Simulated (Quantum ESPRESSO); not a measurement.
## Magnetic state of MoPO5 from several starts

Does MoPO5 prefer parallel or opposed moments?

Program: Quantum ESPRESSO 7.5. Level of theory: PBE with U = 2 eV on Mo d (ortho-atomic projectors); plane waves with GBRV 1.5 PBE potentials, no spin-orbit coupling. Results are calculated unless marked as measured.

**1. Set-up**

It takes space group P4/n (No. 85, tetragonal). The conventional cell has a = 6.206 Å, b = 6.206 Å, c = 4.214 Å, α = 90.00°, β = 90.00°, γ = 90.00°. Nearest to Mo lie 5 O at 1.68 to 1.98 Å. Nearest to P lie 4 O at 1.53 Å. Nearest to O lie 1 P at 1.53 Å and 1 Mo at 1.98 Å. O has 1 Mo at 1.68 Å nearest. Farther neighbours and most contacts between anions are not listed.

The cell comes from Materials Project 2023-11-01, a database of computed structures, and need not be the stable phase.

**2. Start 1: ferro ++**

The signs are those of the starting moments on the seeded atoms, the atoms that are given a moment.

pw.in reads:

```
&CONTROL
  calculation = 'scf'
  prefix = 'pwscf'
  outdir = './tmp'
  pseudo_dir = './pseudo'
  disk_io = 'nowf'
/
&SYSTEM
  ibrav = 0
  celldm(1) = 8
  nat = 14
  ntyp = 3
  ecutwfc = 40
  ecutrho = 280
  nbnd = 67
  occupations = 'smearing'
  smearing = 'fd'
  degauss = 0.00734986
  nspin = 2
  starting_magnetization(1) = 0.1429
  starting_magnetization(2) = 0
  starting_magnetization(3) = 0
/
&ELECTRONS
  conv_thr = 2.8d-08
  electron_maxstep = 150
  mixing_beta = 0.3
/
ATOMIC_SPECIES
Mo     95.9500 mo_pbe_v1.uspp.F.UPF
P      30.9738 p_pbe_v1.5.uspp.F.UPF
O      15.9990 o_pbe_v1.2.uspp.F.UPF
CELL_PARAMETERS alat
   1.4659858720602    0.0000000000000    0.0000000000000
   0.0000000000000    1.4659858720602    0.0000000000000
   0.0000000000000    0.0000000000000    0.9954602289110
ATOMIC_POSITIONS crystal
Mo      0.0000000000    0.5000000000    0.8053726400
Mo      0.5000000000    0.0000000000    0.1946273600
P       0.5000000000    0.5000000000    0.5000000000
P       0.0000000000    0.0000000000    0.5000000000
O       0.6929131800    0.5558623400    0.7094239900
O       0.0558623400    0.8070868200    0.7094239900
O       0.9441376600    0.1929131800    0.7094239900
O       0.3070868200    0.4441376600    0.7094239900
O       0.5000000000    0.0000000000    0.7968613400
O       0.0000000000    0.5000000000    0.2031386600
O       0.1929131800    0.0558623400    0.2905760100
O       0.5558623400    0.3070868200    0.2905760100
O       0.4441376600    0.6929131800    0.2905760100
O       0.8070868200    0.9441376600    0.2905760100
K_POINTS automatic
6 6 6 0 0 0
HUBBARD {ortho-atomic}
U Mo-4d 2.0000
```

On the command line:

```sh
OMP_NUM_THREADS=1 mpirun -n 4 pw.x -nk 4 -in pw.in > pw.out
```

Output:

```text
Program PWSCF v.7.5 starts

     Message from routine setup:
     using ibrav=0 with symmetry is DISCOURAGED, use correct ibrav instead

     K-points division:     npool     =       4
     Subspace diagonalization in iterative solution of the eigenvalue problem:

     G-vector sticks info
     --------------------
     sticks:   dense  smooth     PW     G-vecs:    dense   smooth      PW
     Sum        3061    1757    517                86559    37485    5989

     Using Slab Decomposition

     bravais-lattice index     =            0
     lattice parameter (alat)  =       8.0000  a.u.
     unit-cell volume          =    1095.3513 (a.u.)^3
     number of atoms/cell      =           14
     number of atomic types    =            3
     number of electrons       =        98.00
     number of Kohn-Sham states=           67
     kinetic-energy cutoff     =      40.0000  Ry
     charge density cutoff     =     280.0000  Ry
     scf convergence threshold =      2.8E-08
     mixing beta               =       0.3000
     number of iterations used =            8  plain     mixing
     Exchange-correlation= SLA  PW   PBE  PBE
                           (   1   4   3   4   0   0   0)
     Hubbard projectors: ortho-atomic
     Hubbard parameters of DFT+U (Dudarev formulation) in eV:
     U(Mo-4d) =  2.0000

     Internal variables: lda_plus_u =T, lda_plus_u_kind = 0

     Internal variables: orbital_resolved =F, hub_pot_fix =F, apply_U = F

     celldm(1)=   8.000000  celldm(2)=   0.000000  celldm(3)=   0.000000
     celldm(4)=   0.000000  celldm(5)=   0.000000  celldm(6)=   0.000000

     crystal axes: (cart. coord. in units of alat)
               a(1) = (   1.465986   0.000000   0.000000 )
               a(2) = (   0.000000   1.465986   0.000000 )
               a(3) = (   0.000000   0.000000   0.995460 )

     reciprocal axes: (cart. coord. in units 2 pi/alat)
               b(1) = (  0.682135  0.000000  0.000000 )
               b(2) = (  0.000000  0.682135  0.000000 )
               b(3) = (  0.000000  0.000000  1.004560 )

     PseudoPot. # 1 for Mo read from file:
     mo_pbe_v1.uspp.F.UPF
     Pseudo is Ultrasoft + core correction, Zval = 14.0
     Generated by new atomic code, or converted to UPF format
     Using radial grid of  889 points,  6 beta functions with:
                l(1) =   0
                l(2) =   0
                l(3) =   1
                l(4) =   1
                l(5) =   2
                l(6) =   2
     Q(r) pseudized with  6 coefficients,  rinner =    1.000   1.000   1.000
                                                       1.000   1.000

     PseudoPot. # 2 for P  read from file:
     p_pbe_v1.5.uspp.F.UPF
     Pseudo is Ultrasoft + core correction, Zval =  5.0
     Generated by new atomic code, or converted to UPF format
     Using radial grid of  903 points,  6 beta functions with:
                l(1) =   0
                l(2) =   0
                l(3) =   1
                l(4) =   1
                l(5) =   2
                l(6) =   2
     Q(r) pseudized with  8 coefficients,  rinner =    1.300   1.300   1.300
                                                       1.300   1.300

     PseudoPot. # 3 for O  read from file:
     o_pbe_v1.2.uspp.F.UPF
     Pseudo is Ultrasoft + core correction, Zval =  6.0
     Generated by new atomic code, or converted to UPF format
     Using radial grid of  737 points,  5 beta functions with:
                l(1) =   0
                l(2) =   0
                l(3) =   1
                l(4) =   1
                l(5) =   2
     Q(r) pseudized with  8 coefficients,  rinner =    0.900   0.900   0.900
                                                       0.900   0.900

     atomic species   valence    mass     pseudopotential
     Mo               14.00    95.95000     Mo( 1.00)
     P                 5.00    30.97380     P ( 1.00)
     O                 6.00    15.99900     O ( 1.00)

     Starting magnetic structure
     atomic species   magnetization
     Mo              0.143
     P               0.000
     O               0.000

      8 Sym. Ops., with inversion, found ( 4 have fractional translation)

   Cartesian axes

     site n.     atom                  positions (alat units)
         1        Mo     tau(   1) = (   0.0000000   0.7329929   0.8017164  )
         2        Mo     tau(   2) = (   0.7329929   0.0000000   0.1937438  )
         3        P      tau(   3) = (   0.7329929   0.7329929   0.4977301  )
         4        P      tau(   4) = (   0.0000000   0.0000000   0.4977301  )
         5        O      tau(   5) = (   1.0158009   0.8148863   0.7062034  )
         6        O      tau(   6) = (   0.0818934   1.1831779   0.7062034  )
         7        O      tau(   7) = (   1.3840925   0.2828080   0.7062034  )
         8        O      tau(   8) = (   0.4501849   0.6510995   0.7062034  )
         9        O      tau(   9) = (   0.7329929   0.0000000   0.7932438  )
        10        O      tau(  10) = (   0.0000000   0.7329929   0.2022165  )
        11        O      tau(  11) = (   0.2828080   0.0818934   0.2892569  )
        12        O      tau(  12) = (   0.8148863   0.4501849   0.2892569  )
        13        O      tau(  13) = (   0.6510995   1.0158009   0.2892569  )
        14        O      tau(  14) = (   1.1831779   1.3840925   0.2892569  )

     number of k points=    44  Fermi-Dirac smearing, width (Ry)=  0.0073
                       cart. coord. in units 2pi/alat
        k(    1) = (   0.0000000   0.0000000   0.0000000), wk =   0.0046296
        k(    2) = (   0.0000000   0.0000000   0.1674267), wk =   0.0092593
        k(    3) = (   0.0000000   0.0000000   0.3348535), wk =   0.0092593
        k(    4) = (   0.0000000   0.0000000  -0.5022802), wk =   0.0046296
        k(    5) = (   0.0000000   0.1136891   0.0000000), wk =   0.0185185
        [... 39 further k-points ...]

     Dense  grid:    86559 G-vectors     FFT dimensions: (  64,  64,  45)

     Smooth grid:    37485 G-vectors     FFT dimensions: (  48,  48,  36)

     Check: negative core charge=   -0.000003
     Generating pointlists ...
     new r_m :   0.1633 (alat units)  1.3067 (a.u.) for type    1
     new r_m :   0.1488 (alat units)  1.1905 (a.u.) for type    2
     new r_m :   0.1488 (alat units)  1.1905 (a.u.) for type    3

     Initial potential from superposition of free atoms

     starting charge      97.9975, renormalised to      98.0000

     STARTING HUBBARD OCCUPATIONS:

     =================== HUBBARD OCCUPATIONS ===================
     ------------------------ ATOM    1 ------------------------
     Tr[ns(  1)] (up, down, total) =   4.00000  0.00000  4.00000
     Atomic magnetic moment for atom   1 =   4.00000
     [... lines left out ...]
     ------------------------ ATOM    2 ------------------------
     Tr[ns(  2)] (up, down, total) =   4.00000  0.00000  4.00000
     Atomic magnetic moment for atom   2 =   4.00000
     [... lines left out ...]
     Number of occupied Hubbard levels =    8.0000

     Atomic wfc used for Hubbard projectors are orthogonalized

     Starting wfcs are   74 randomized atomic wfcs

     Self-consistent Calculation

     iteration #  1     ecut=    40.00 Ry     beta= 0.30
     Davidson diagonalization with overlap
     ethr =  1.00E-02,  avg # of iterations =  3.9

     =================== HUBBARD OCCUPATIONS ===================
     ------------------------ ATOM    1 ------------------------
     Tr[ns(  1)] (up, down, total) =   2.05387  0.86120  2.91507
     Atomic magnetic moment for atom   1 =   1.19267
     [... lines left out ...]
     ------------------------ ATOM    2 ------------------------
     Tr[ns(  2)] (up, down, total) =   2.05387  0.86120  2.91507
     Atomic magnetic moment for atom   2 =   1.19267
     [... lines left out ...]
     Number of occupied Hubbard levels =    5.8301

     negative rho (up, down):  0.000E+00 7.737E-05

     total energy              =    -632.28678396 Ry
     estimated scf accuracy    <       4.35674219 Ry

     total magnetization       =     2.00 Bohr mag/cell
     absolute magnetization    =     2.92 Bohr mag/cell

     iteration #  2     ecut=    40.00 Ry     beta= 0.30
     Davidson diagonalization with overlap
     ethr =  4.45E-03,  avg # of iterations =  2.0

     negative rho (up, down):  0.000E+00 1.655E-04

     total energy              =    -632.94229825 Ry
     estimated scf accuracy    <       0.35358028 Ry

     total magnetization       =     2.00 Bohr mag/cell
     absolute magnetization    =     2.72 Bohr mag/cell

     iteration #  3     ecut=    40.00 Ry     beta= 0.30
     Davidson diagonalization with overlap
     ethr =  3.61E-04,  avg # of iterations =  3.0

     negative rho (up, down):  0.000E+00 3.050E-04

     total energy              =    -633.00362225 Ry
     estimated scf accuracy    <       0.10207597 Ry

     total magnetization       =     2.00 Bohr mag/cell
     absolute magnetization    =     2.56 Bohr mag/cell

     [... further iterations left out ...]

     iteration # 10     ecut=    40.00 Ry     beta= 0.30
     Davidson diagonalization with overlap
     ethr =  1.33E-08,  avg # of iterations =  2.0

     negative rho (up, down):  0.000E+00 5.967E-04

     total energy              =    -633.02573252 Ry
     estimated scf accuracy    <       0.00000342 Ry

     total magnetization       =     2.00 Bohr mag/cell
     absolute magnetization    =     2.33 Bohr mag/cell

     iteration # 11     ecut=    40.00 Ry     beta= 0.30
     Davidson diagonalization with overlap
     ethr =  3.49E-09,  avg # of iterations =  2.0

     negative rho (up, down):  0.000E+00 5.962E-04

     total energy              =    -633.02573480 Ry
     estimated scf accuracy    <       0.00000016 Ry

     total magnetization       =     2.00 Bohr mag/cell
     absolute magnetization    =     2.32 Bohr mag/cell

     iteration # 12     ecut=    40.00 Ry     beta= 0.30
     Davidson diagonalization with overlap
     ethr =  1.64E-10,  avg # of iterations =  2.2

     negative rho (up, down):  0.000E+00 5.955E-04

     total energy              =    -633.02573502 Ry
     estimated scf accuracy    <       0.00000006 Ry

     total magnetization       =     2.00 Bohr mag/cell
     absolute magnetization    =     2.32 Bohr mag/cell

     iteration # 13     ecut=    40.00 Ry     beta= 0.30
     Davidson diagonalization with overlap
     ethr =  5.76E-11,  avg # of iterations =  2.2

     negative rho (up, down):  0.000E+00 5.953E-04

     Magnetic moment per site  (integrated on atomic sphere of radius R)
     atom   1 (R=0.163)  charge=  7.4016  magn=  0.4023
     atom   2 (R=0.163)  charge=  7.4016  magn=  0.4023
     atom   3 (R=0.149)  charge=  0.8498  magn=  0.0057
     atom   4 (R=0.149)  charge=  0.8498  magn=  0.0057
     atom   5 (R=0.149)  charge=  4.2613  magn=  0.0200
     atom   6 (R=0.149)  charge=  4.2613  magn=  0.0200
     atom   7 (R=0.149)  charge=  4.2613  magn=  0.0200
     atom   8 (R=0.149)  charge=  4.2613  magn=  0.0200
     atom   9 (R=0.149)  charge=  4.1660  magn= -0.0477
     atom  10 (R=0.149)  charge=  4.1660  magn= -0.0477
     atom  11 (R=0.149)  charge=  4.2613  magn=  0.0200
     atom  12 (R=0.149)  charge=  4.2613  magn=  0.0200
     atom  13 (R=0.149)  charge=  4.2613  magn=  0.0200
     atom  14 (R=0.149)  charge=  4.2613  magn=  0.0200

     End of self-consistent calculation

     =================== HUBBARD OCCUPATIONS ===================
     ------------------------ ATOM    1 ------------------------
     Tr[ns(  1)] (up, down, total) =   2.44288  1.53611  3.97898
     Atomic magnetic moment for atom   1 =   0.90677
     [... lines left out ...]
     ------------------------ ATOM    2 ------------------------
     Tr[ns(  2)] (up, down, total) =   2.44288  1.53611  3.97898
     Atomic magnetic moment for atom   2 =   0.90677
     [... lines left out ...]
     Number of occupied Hubbard levels =    7.9580

     [... lines left out ...]
     the Fermi energy is     8.6643 ev

!    total energy              =    -633.02573516 Ry
     estimated scf accuracy    <          8.7E-09 Ry
     smearing contrib. (-TS)   =      -0.00002687 Ry
     internal energy E=F+TS    =    -633.02570830 Ry

     The total energy is F=E-TS. E is the sum of the following terms:
     one-electron contribution =    -244.24809961 Ry
     hartree contribution      =     171.68814778 Ry
     xc contribution           =    -124.38799605 Ry
     ewald contribution        =    -436.37019715 Ry
     Hubbard energy            =       0.29243672 Ry

     total magnetization       =     2.00 Bohr mag/cell
     absolute magnetization    =     2.32 Bohr mag/cell

     convergence has been achieved in  13 iterations

=------------------------------------------------------------------------------=
   JOB DONE.
=------------------------------------------------------------------------------=
```

The job ended after 4.8 min (4 MPI ranks of Intel Xeon at 2.70GHz, shared host; peak memory 1.4 GiB; 19 min of CPU time).

Spin moment in the atom's sphere by atom:

```
atom  spin moment in the atom's sphere (μB)
 Mo1                                  0.402
 Mo2                                  0.402
  P3                                  0.006
  P4                                  0.006
  O5                                  0.020
  O6                                  0.020
  O7                                  0.020
  O8                                  0.020
  O9                                 -0.048
 O10                                 -0.048
 O11                                  0.020
 O12                                  0.020
 O13                                  0.020
 O14                                  0.020
```

Read from the output:

| Item | Value |
| --- | --- |
| smearing term TS | 3.66e-4 eV |
| magnetization | 2 μB |
| absolute magnetization | 2.32 μB |
| final state | ferromagnetic |

Spin density in the ac plane at fractional y = 0.000, with atoms of Mo and P and O within 0.2 Å of it.

Ten even steps from '_' (-0.09 e/Å³) to '@' (0.24 e/Å³), each cell a mean:
```
::::::::::::::::::::::::::::::::::
::::::::::::::..____::::::::::::::
::::::::::::::..____::::::::::::::
::::::::::::::::::::::::::::::::::
::::::::::::::::::::::::::::::::::
::::::::::::::::::::::::::::::::::
::::--::::::::--::::::::::::----::
::::--==::::------------::--==--::
::::----::::--==@@**==--::::--::::
::::::::::::--==++====--::::::::::
::::::::::::----------::::::::::::
```
Columns run along a (6.2 Å), rows up along c (4.2 Å). Atoms in or near the plane, at fractional coordinates: Mo at (0.50, 0.19), P at (0.00, 0.50), O at (0.50, 0.80).

Valence density in the ac plane at fractional y = 0.000, with atoms of Mo and P and O within 0.2 Å of it. It is the smooth field of the valence electrons, not physical close to the nuclei.

Ten even steps from '_' (0.0 e/Å³) to '@' (6.5 e/Å³), each cell a mean:
```
______________..----..____________
______________==@@##::____________
______________==@@%%::____________
______________..==--______________
__________________________________
..__..______________________....__
__..::--::______....____..::--::..
__..==##==....==####::..::****::..
____::==--..::##::**++..::====..__
______..____..****##==____....____
______________::==--..____________
```
Columns run along a (6.2 Å), rows up along c (4.2 Å). Atoms in or near the plane, at fractional coordinates: Mo at (0.50, 0.19), P at (0.00, 0.50), O at (0.50, 0.80).

(Part 1 of 3 ends here.)

[Logs and program files are shortened in this print: banners, set-up blocks, solver, clock and traceback lines can be left out without a mark of their own.]

[Logs are printed without paths, hosts, clocks, repeated set-up lines and the standing remarks that a program may print on its own settings, such as how far it seeks lower states.]

[Hosts, paths, dates, database ids (printed as entryN), source tags and the programs' standing remarks are cut or masked in the printed files.]

[Where a cell is said to come from a database of computed structures, the database is the Materials Project.]
